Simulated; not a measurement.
# C (Fd-3m):V_C-V_C, thermodynamic levels from a 128-atom cell, part 2 of 2

Wanted: the transition levels of a complex in C (Fd-3m), from a cell of 128 host atoms with 2 C taken out.

Place-levels on PBEsol runs: charge-transition levels and formation energies with image-charge correction and potential alignment at the atomic sites; PAW set soft_1.

So far: Starting point; What was run first; Placing the levels, PBEsol.

## 3. Placing the levels, PBEsol (continued)

Levels between the charges placed, in eV above the valence top:

|  | gap (eV) | (+2/+1) | (+1/0) | (0/−1) | (−1/−2) |
| --- | --- | --- | --- | --- | --- |
| PBEsol | 4.02 | 0.00 | 0.68 | 1.83 | 2.98 |

Corrections by state:

| charge | moment (μB) | image terms and alignment (eV) | band filling (eV) | ε used | over the lowest of its charge, as the program ranks them, band filling apart (eV) |
| --- | --- | --- | --- | --- | --- |
| +2 | 0.0 | 0.581 | -0.273 | 5.87 | 0.000 |
| +1 | 1.0 | -0.035 | - | 5.87 | 0.000 |
| 0 | 2.0 | 0.000 | - | - | 0.000 |
| −1 | 1.0 | 0.711 | - | 5.87 | 0.000 |
| −2 | 0.0 | 2.123 | - | 5.87 | 0.000 |
| +2 | 2.0 | 0.459 | - | 5.87 | 0.960 |
| 0 | 0.0 | 0.000 | - | - | 0.139 |
| −2 | 2.0 | 2.113 | - | 5.87 | 0.113 |

The charged structures listed were also run neutral, and place-levels reads from each pair, by the potential or the spins, how wide the charge is by which they differ; that can be the carrier of either run.

| charge | rms radius (Å) | spread where it is widest against the cell (Å) | wide from (Å) | reading |
| --- | --- | --- | --- | --- |
| +2 | 2.7 | 1.64 | 1.42 | wide |
| +1 | 2.6 | 1.56 | 1.42 | wide |
| −1 | 2.5 | 1.55 | 1.42 | wide |
| −2 | 2.5 | 1.47 | 1.42 | wide |

The neutral runs of these pairs need not share the spin of the lowest neutral state, and very wide values only mean spread over the cell.

From the program's caveats on the states, each cut to its opening words:

- charge +2, +1 (1 μB), −1 (1 μB), −2 (2 μB): it parts from the run at its places by a charge that spreads by about 1.6 Å along one vector (1.4 Å or more is wide), by its potential at epsilon 5.87, taken [...]
- charge +2: a band-filling correction moves a carrier to the host's band edge, which changes its energy by -0.273 eV
- charge −1 (1 μB): its moments are held at its close (magnetization.spin_locking), by a field of 0.043 eV a Bohr magneton, and its energy and levels are of the state that this [...]
- charge −2: it parts from the run at its places by a charge that spreads by about 1.5 Å along one vector (1.4 Å or more is wide), by its potential at epsilon 5.87, taken [...]
- charge +2 (2 μB): it parts from the run at its places by a charge that spreads by about 2 Å along one vector (1.4 Å or more is wide), by its potential at epsilon 5.87, taken for [...]
- charge +2 (2 μB): its moments are held at its close (magnetization.spin_locking), by a field of 0.567 eV a Bohr magneton, and its energy and levels are of the state that this [...]

Chemical potentials of the elements' reference phases, run alike. Formation energy by charge state (elemental references; gap 4.02 eV):

| charge | at valence top (eV) | at conduction bottom (eV) | correction included (eV) |
| --- | --- | --- | --- |
| +2 | 8.67 | 16.71 | 0.31 |
| +1 | 8.67 | 12.69 | -0.03 |
| 0 | 9.35 | 9.35 | 0.00 |
| −1 | 11.18 | 7.16 | 0.71 |
| −2 | 14.16 | 6.12 | 2.12 |

Fermi level (eV), lowest formation energy (eV) and a bar from the least value:
```
     0.00       8.67 ########################
     0.37       9.03 ###########################
     0.73       9.35 ##############################
     1.10       9.35 ##############################
     1.46       9.35 ##############################
     1.83       9.35 ##############################
     2.19       8.98 ###########################
     2.56       8.62 #######################
     2.92       8.25 ####################
     3.29       7.58 ##############
     3.65       6.85 #######
     4.02       6.12
```

## 4. The same at the relaxations' own k-points

The relaxations' own energies give the levels at their sampling, for comparison.

The input, levels.relax_mesh.yaml:

```yaml
host:
  run: host.relax.run
states: [qm2.relax.run, qm2_M2.relax.run, qm1_M1.relax.run, q0.relax.run, q0_M2.relax.run, qp1_M1.relax.run, qp2.relax.run, qp2_M2.relax.run]
chemical_potentials:
  C:
    energy: -246.668769
    dataset: "<sha256 of the dataset>"
```

Run with:

```
$ dft place-levels levels.relax_mesh.yaml -- --threads 4 --pin off --max-ram 15073MiB
```

The program printed:

```text
(+2/+1) 0.028 eV beneath the valence edge (-0.254 eV without the band-filling correction), in the valence band
(+1/0) 0.703 eV above the valence edge, 3.307 eV under the conduction edge
(0/-1) 1.840 eV above the valence edge, 2.171 eV under the conduction edge
(-1/-2) 2.929 eV above the valence edge, 1.082 eV under the conduction edge
formation energy of charge +2: +7.859 eV with the Fermi level at the valence edge
formation energy of charge +1: +7.831 eV with the Fermi level at the valence edge
formation energy of charge 0: +8.534 eV with the Fermi level at the valence edge
formation energy of charge -1: +10.374 eV with the Fermi level at the valence edge
formation energy of charge -2: +13.303 eV with the Fermi level at the valence edge
  edges by pbesol, gap 4.011 eV; the host is sampled to repeats of 10.05 Å
[... the lines on each state left out ...]
```

It took 0.34 s on 4 threads of Arm Neoverse V2, shared host.

Levels between neighbouring charges, in eV above the valence top:

|  | gap (eV) | (+2/+1) | (+1/0) | (0/−1) | (−1/−2) |
| --- | --- | --- | --- | --- | --- |
| one point at (¼, ¼, ¼) | 4.01 | -0.03 | 0.70 | 1.84 | 2.93 |
| a 2×2×2 shifted mesh | 4.02 | 0.00 | 0.68 | 1.83 | 2.98 |

Going from one point at (¼, ¼, ¼) to a 2×2×2 shifted mesh moves the levels that carry no band-filling term by up to 0.05 eV and formation energies against the elements by up to 0.86 eV; band-filling terms, which differ between samplings, are in these energies.

## 5. Results

| Quantity | Value |
| --- | --- |
| gap of the host | 4.02 eV (PBEsol) |
| level (plus 2/plus 1) | 0.00 eV above the valence top (-0.27 eV above the valence top without the band-filling term) |
| level (plus 1/0) | 0.68 eV above the valence top |
| level (0/minus 1) | 1.83 eV above the valence top |
| level (minus 1/minus 2) | 2.98 eV above the valence top |
| lowest of the charges placed, just above the valence top (0.02 eV) | +1 |
| lowest of the charges placed, just below the conduction bottom (0.02 eV) | −2 |
| lowest formation energy at mid-gap of the charges run, elemental references | 9.17 eV |

What this shows: Of the charges placed (−2, −1, 0, +1 and +2), the lowest changes at 0.68 eV (+1/0), 1.83 eV (0/−1) and 2.98 eV (−1/−2) above the valence top, in a gap of 4.02 eV. (−1/−2) lies nearer to a band edge than the share of the finite-size correction in it (1.41 eV), and that correction holds for a localised charge alone. Charges below −2 were not placed, so these runs say nothing of levels that involve them. States placed: +2 at 0 μB and 2 μB; +1 at 1 μB; 0 at 2 μB and 0 μB; −1 at 1 μB; −2 at 0 μB and 2 μB. Other spin states or structures, where not listed, weren't placed. The program finds carriers beyond a band edge of the host and adds a band-filling term at charge +2 (-0.27 eV); steps to such a charge show no bound level, and a defect level inside a band would be read the same way. Corrections reach 2.1 eV, so the cell is small for these charges and their levels are rough. Going from one point at (¼, ¼, ¼) to a 2×2×2 shifted mesh moves the levels that carry no band-filling term by up to 0.05 eV and formation energies against the elements by up to 0.86 eV; band-filling terms, which differ between samplings, are in these energies. What this leaves open: PBEsol makes the gap too small and tends to spread out bound carriers; force components of up to 0.61 eV/Å remain in a run at the final settings.

Comparison with the measured values:

```
                             quantity  measured           PBEsol
band gap (least gap of the host) (eV)       5.5  4.02 (-1.48 eV)
```

Measured values from arxiv:1902.02958 (2019).

How well it matches: The band gap is off by -1.48 eV: a clear miss. Local and semilocal functionals usually give gaps below the measured ones. Zero-point and thermal motion shift the measured gap.

[Logs are printed without paths, hosts, clocks, repeated set-up lines and the standing remarks that a program may print on its own settings, such as how far it seeks lower states.]

[Hosts, paths, dates, database ids (printed as entryN), source tags and the programs' standing remarks are cut or masked in the printed files.]

[Where a table of states has a column of steps, it counts the stored structures, which are thinned; the runs took as many ionic steps or more.]

[A defect's name tells the site on which it was built; relaxed atoms can leave that site.]

[For some hosts the program warned that the k-mesh of the response run may be too coarse for force constants and the static dielectric constant; such warnings are not shown here.]
